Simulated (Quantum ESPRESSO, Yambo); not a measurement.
# A GW chain in Yambo: PbSe (Clausthalite), part 3 of 3

Wanted: ground state, empty states, screening and self-energy for PbSe (Clausthalite).

Quantum ESPRESSO 7.5 and Yambo 5.3.0; PBE and many-body steps on it, plane waves. Known limits of the many-body steps: not at the basis limit; model gap, bands may invert with spin-orbit coupling; exchange with frozen shells missing; no spin-orbit coupling; coarse k mesh.

So far. Step 3 (Bands along the symmetry lines): The gap is 0.297 eV, as in the run before at this level. Step 4 (Empty states on the mesh, 4×4×4 mesh, 145 bands): On this mesh the gap is 0.297 eV.

## (6) Screening and self-energy, 4×4×4 mesh, 145 bands, screening to 129.3 eV

Now the one-shot GW correction: screening in the RPA, then the self-energy of the levels asked for.

This step: G0W0 on PBE, plane waves, norm-conserving pseudopotentials.

The input, gw1.in:

```
HF_and_locXC
gw0
dyson
ppa
em1d
rim_cut
RandQpts= 1000000
RandGvec= 1 RL
EXXRLvcs= 78 Ry
VXCRLvcs= 312 Ry
Chimod= "HARTREE"
% BndsRnXp
 1 | 145 |
%
NGsBlkXp= 9.5 Ry
% LongDrXp
 1 | 1 | 1 |
%
% GbndRnge
 1 | 145 |
%
DysSolver= "n"
ExtendOut
PPAPntXp= 27.21138 eV
% QPkrange
 1 | 8 | 13 | 21 |
%
```

The run is started by

```sh
> OMP_NUM_THREADS=1 mpirun -n 4 yambo -F gw1.in -J gw1 -C gw1 > gw1.log
```

Log:

```text
 Yambo, version 5.3.0

 [02] CORE Variables Setup
 =========================

  [... cell, symmetries and grids as in the set-up ...]

  [02.05] Energies & Occupations
  ==============================

  [X] === General ===
  [X] Electronic Temperature                        :  0.000000  0.000000 [eV K]
  [X] Bosonic    Temperature                        :  0.000000  0.000000 [eV K]
  [X] Finite Temperature mode                       : no
  [X] El. density                                   :  0.52318E+24 [cm-3]
  [X] Fermi Level                                   :  9.490181 [eV]

  [X] === Gaps and Widths ===
  [X] Conduction Band Min                           :  0.297358 [eV]
  [X] Valence Band Max                              :  0.000000 [eV]
  [X] Filled Bands                                  :  15
  [X] Empty Bands                                   :   16  145
  [X] Direct Gap                                    :  0.297358 [eV]
  [X] Direct Gap localized at k                     :  3
  [X] Indirect Gap                                  :  0.297358 [eV]
  [X] Indirect Gap between kpts                     :  3  3
  [X] Last valence band width                       :  3.228433 [eV]
  [X] 1st conduction band width                     :  4.417936 [eV]

 [03] Transferred momenta grid and indexing
 ==========================================

 IBZ Q-points                                      :   8
 BZ  Q-points                                      :   64

 K/Q-points units:
 rlu = crystal or reduced units; cc = cartesian coordinates; iku = interal k-units

 Q [1]          [rlu]:  0.000000  0.000000  0.000000
 Q [2]          [rlu]: -0.51579E-17 -0.51579E-17  0.25000
 Q [3]          [rlu]:  0.10316E-16  0.10316E-16 -0.50000
 Q [4]          [rlu]:  0.93036E-17  0.25000      0.25000
 Q [5]          [rlu]:  0.22598E-16  0.25000      0.50000
 Q [6]          [rlu]:  0.10316E-16  0.25000     -0.25000
 Q [7]          [rlu]: -0.18607E-16 -0.50000     -0.50000
 Q [8]          [rlu]:  0.250000 -0.500000 -0.250000

 [04] Coloumb potential Random Integration (RIM)
 ===============================================

  [04.01] RIM initialization
  ==========================

  * Diagonal components only detected *

  8 x (sBL volume)        :  0.080128 [a.u.]
  sBZ random points       :  1000000
  Points outside the sBZ  :   7987327
  RL volume               :  0.641021 [a.u.]
  Integrated volume       :  0.642038 [a.u.]

  [04.02] RIM integrals
  =====================

  Gamma point sphere radius             :  0.078201 [a.u.]
  Points outside the sphere             :   799513
  [Int_sBZ(q=0) 1/q^2]*(Vol_sBZ)^(-1/3) =:  7.764325
                                 should be <:  7.795600

  Summary of Coulomb integrals for non-metallic bands |Q|[au] RIM/Bare

  Q [1] 0.100000E-4 0.995988 * Q [2] 0.235200 1.066323
  Q [4] 0.271586 1.065367 * Q [6] 0.384081 1.027419
  Q [5] 0.450374 1.020609 * Q [3] 0.470401 1.018019
  Q [7] 0.543172 1.014680 * Q [8] 0.607285 1.011727

 [05] Dipoles
 ============

  [05.01] Setup: observables and procedures
  =========================================

 [06] Dynamic Dielectric Matrix (PPA)
 ====================================

 [WR./gw1//ndb.pp]---------------------------------------------------------------
  Brillouin Zone Q/K grids (IBZ/BZ)                :    8   64    8   64
  RL vectors                                       :   5577 [WF]
  Coulomb cutoff potential                         : none
  Electronic Temperature                           :  0.000000 [K]
  Bosonic    Temperature                           :  0.000000 [K]
  PPA    diel. fun.  energies                      : Perdew, Burke & Ernzerhof(X)+Perdew, Burke & Ernzerhof(C)
  wavefunctions                                    : Perdew, Burke & Ernzerhof(X)+Perdew, Burke & Ernzerhof(C)
  Global Gauge                                     : length
  X matrix size                                    :  229
  X band range                                     :    1  145
  X e/h energy range                               : -1.000000 -1.000000 [eV]
  X Time ordering                                  : R
  X Hxc Kernel                                     : HARTREE
  X Drude frequency                                :  0.000000  0.000000
  X poles                                          :  100.0000 [o/o]
  RL vectors in the sum                            :   5577
  [r,Vnl] included                                 : yes
  Field direction                                  :  0.577350E-5  0.577350E-5  0.577350E-5
  BZ energy Double Grid                            : no
  BZ energy DbGd points                            : 0
  BZ Q point size factor                           : -1.000000
  X Optical Averaged directions                    : none

 [07] Local Exchange-Correlation + Non-Local Fock
 ================================================

 [VXC] Plane waves :   35845
 [EXS] Plane waves :   4621

 QP @ state[ 1 ] K range:   1   8
 QP @ state[ 1 ] b range:  13  21

 [xc] Functional : Perdew, Burke & Ernzerhof(X)+Perdew, Burke & Ernzerhof(C)
 [xc] LIBXC used to calculate xc functional
  PP Number of Atomic Species                      :  2
  NLCC RL compoments                               :   35845
  PP Number of Atomic Species                      :  2
  NLCC RL compoments                               :   35845

 [xc] E_xc :  -19.08799 [Ha]
      E_xc :  -38.17598 [Ry]

  Local XC kind (lXC) : Perdew, Burke & Ernzerhof(X)+Perdew, Burke & Ernzerhof(C)
  Non-Local XC kind (nlXC) : Hartree-Fock

  Corrections @ K [1] :  [eV]
 <13|nlXC|13> = -16.43770  0.89769E-17 <13|lXC|13> = -12.86988 -0.37763E-15
 <14|nlXC|14> = -16.43773  0.19171E-16 <14|lXC|14> = -12.86988 -0.37763E-15
 <15|nlXC|15> = -16.43779  0.25072E-18 <15|lXC|15> = -12.86988  0.20062E-15
 <16|nlXC|16> = -7.696250  0.10505E-17 <16|lXC|16> = -11.27096  0.30173E-21
 <17|nlXC|17> = -7.696152 -0.74481E-18 <17|lXC|17> = -11.27096  0.47204E-16
 <18|nlXC|18> = -7.696576 -0.18171E-17 <18|lXC|18> = -11.27096 -0.14924E-21
 <19|nlXC|19> = -4.092546 -0.12440E-17 <19|lXC|19> = -9.016189  0.94410E-16
 <20|nlXC|20> = -4.092196  0.32348E-17 <20|lXC|20> = -9.016189 -0.17698E-16
 <21|nlXC|21> = -4.092387  0.29511E-17 <21|lXC|21> = -9.016189  0.94409E-16

  Corrections @ K [2] :  [eV]
 <13|nlXC|13> = -16.33002 -0.45854E-17 <13|lXC|13> = -12.97626 -0.45322E-21
[...]
Corrections @ K [3] :  [eV]
[...]
Corrections @ K [4] :  [eV]
[...]
Corrections @ K [5] :  [eV]
[...]
[... 2 further k-points ...]
  Corrections @ K [8] :  [eV]
[...]
<17|nlXC|17> = -7.727921 -0.89643E-18 <17|lXC|17> = -11.44620  0.23603E-16
 <18|nlXC|18> = -7.727398 -0.11275E-17 <18|lXC|18> = -11.44620  0.94408E-16
 <19|nlXC|19> = -5.461629 -0.15749E-17 <19|lXC|19> = -10.16806 -0.47203E-16
 <20|nlXC|20> = -5.461063 -0.21035E-17 <20|lXC|20> = -10.16806  0.82606E-16
 <21|nlXC|21> = -4.959150  0.62821E-18 <21|lXC|21> = -11.14011 -0.23602E-16

  [07.01] Hartree-Fock occupations report
  =======================================

  [Hartree-Fock] === General ===
  [Hartree-Fock] Electronic Temperature             :  0.000000  0.000000 [eV K]
  [Hartree-Fock] Bosonic    Temperature             :  0.000000  0.000000 [eV K]
  [Hartree-Fock] Finite Temperature mode            : no
  [Hartree-Fock] El. density                        :  0.52318E+24 [cm-3]
  [Hartree-Fock] Fermi Level                        :  9.490181 [eV]

  [Hartree-Fock] === Gaps and Widths ===
  [Hartree-Fock] Conduction Band Min                :  2.795600 [eV]
  [Hartree-Fock] Valence Band Max                   : -1.934157 [eV]
  [Hartree-Fock] Filled Bands                       :  15
  [Hartree-Fock] Empty Bands                        :   16  145
  [Hartree-Fock] Direct Gap                         :  4.729757 [eV]
  [Hartree-Fock] Direct Gap localized at k          :  3
  [Hartree-Fock] Indirect Gap                       :  4.729757 [eV]
  [Hartree-Fock] Indirect Gap between kpts          :  3  3
  [Hartree-Fock] Last valence band width            :  5.208372 [eV]
  [Hartree-Fock] 1st conduction band width          :  5.494407 [eV]

 [08] Dyson equation: Newton solver
 ==================================

  [08.01] G0W0 (W PPA)
  ====================

  [  GW  ] Bands range     :    1  145
  [GW/PPA] G damping       :  0.100000 [eV]

  QP @ state[ 1 ] K range:   1   8
  QP @ state[ 1 ] b range:  13  21

   Sc/G bands                                       :    1  145
   Sc/G damping                                     :  0.100000 ev
   Sc bands terminator                              : no
   Sx RL components                                 :   4621

   QP @ state[ 1 ] K range                          :   1   8
   QP @ state[ 1 ] b range                          :  13  21
   GF energies kind                                 : Perdew, Burke & Ernzerhof(X)+Perdew, Burke & Ernzerhof(C)
   GF WF`s kind                                     : Perdew, Burke & Ernzerhof(X)+Perdew, Burke & Ernzerhof(C)
   Xs energies kind                                 : Perdew, Burke & Ernzerhof(X)+Perdew, Burke & Ernzerhof(C)
   Xs WF`s kind                                     : Perdew, Burke & Ernzerhof(X)+Perdew, Burke & Ernzerhof(C)

 [11] Game Over & Game summary
```

This step gave:

```
G0W0 gap on the mesh                         : 0.7227 eV
starting gap on the mesh                     : 0.2974 eV
k of the valence top                         : 0, 0, -0.5
k of the conduction bottom                   : 0, 0, -0.5
least direct G0W0 gap on the computed points : 0.7227 eV
Z at the valence top                         : 0.7943
Z at the conduction bottom                   : 0.8087
```

The gap on the mesh goes from 0.30 eV to 0.72 eV, a correction of +0.43 eV.

Limits: finite bands, cutoff and mesh; model gap, bands may invert with spin-orbit coupling; exchange with frozen shells missing; no spin-orbit coupling; coarse k mesh. v1 is the top filled band, c1 the lowest empty one. The levels before and after the correction (eV, zero at the valence-band top of each column):

|  | conduction bottom | valence top |
| --- | --- | --- |
| Kohn-Sham | 0.30 | 0.00 |
| G0W0 | 0.72 | 0.00 |

```
                      level  energy (eV)
Kohn-Sham  (0 0 -0.5) v3-v2       -1.467
Kohn-Sham     (0 0 -0.5) v1        0.000
Kohn-Sham     (0 0 -0.5) c1        0.297
Kohn-Sham  (0 0 -0.5) c2-c3        1.701
Kohn-Sham     (0 0 -0.5) c4        8.557
     G0W0  (0 0 -0.5) v3-v2       -1.540
     G0W0     (0 0 -0.5) v1        0.000
     G0W0     (0 0 -0.5) c1        0.723
     G0W0  (0 0 -0.5) c2-c3        2.194
     G0W0     (0 0 -0.5) c4        9.128
```

## (7) Where the time went

Times are wall times on the hardware named with each run, good to a factor of about two.

```
                          step     time  memory (GiB)
                  ground state    7.6 s          0.28
bands along the symmetry lines    6.5 s          0.24
      empty states on the mesh     12 s          0.43
```

## (8) Summary of results

```
PBE gap              : 0.30 eV, direct
G0W0 gap on the mesh : 0.72 eV
GW settings          : 4×4×4 mesh, 145 bands, screening to 129.3 eV, Godby-Needs plasmon pole
known limits         : not at the basis limit; model gap, bands may invert with spin-orbit coupling; exchange with frozen shells missing; no spin-orbit coupling; coarse k mesh
```

**Reading.** G0W0 moves the gap on the mesh from 0.30 eV to 0.72 eV (+0.43 eV), with Z of 0.79 and 0.81 at the edges. The dearest step here is «screening and self-energy». Bands and cutoff are finite, so the gap is not at the basis limit. The miss can reach some tenths of an eV and take either sign; the mesh is an error of its own. The 4×4×4 mesh is coarse for this cell, which bears on the long-range parts of exchange and screening. Where an edge is built on 6p states of lead, bismuth or thallium, scalar-relativistic gaps usually stand too wide, by a few tenths to over one eV. With atoms this heavy and so narrow a gap, spin-orbit coupling can invert the bands. These scalar-relativistic gaps are then model values, not to be set against experiment, and a spin-orbit change taken from DFT can't simply be added. The norm-conserving file of at least one element keeps a d shell over frozen s and p shells of the same row. Exchange with those shells is missing from the self-energy, an error of 0.3 to 0.9 eV in cases checked, whose sign depends on which edge lies on those atoms.

[Paths, hosts, dates, memory and timing lines, banners, echoed tables and standing remarks are left out of the program output.]

[Logs are printed without paths, hosts, clocks, repeated set-up lines and the standing remarks that a program may print on its own settings, such as how far it seeks lower states.]

[Runs of the session that timed out or met a known fault of the program may be left out.]

[Hosts, paths, dates, database ids (printed as entryN), source tags and the programs' standing remarks are cut or masked in the printed files.]
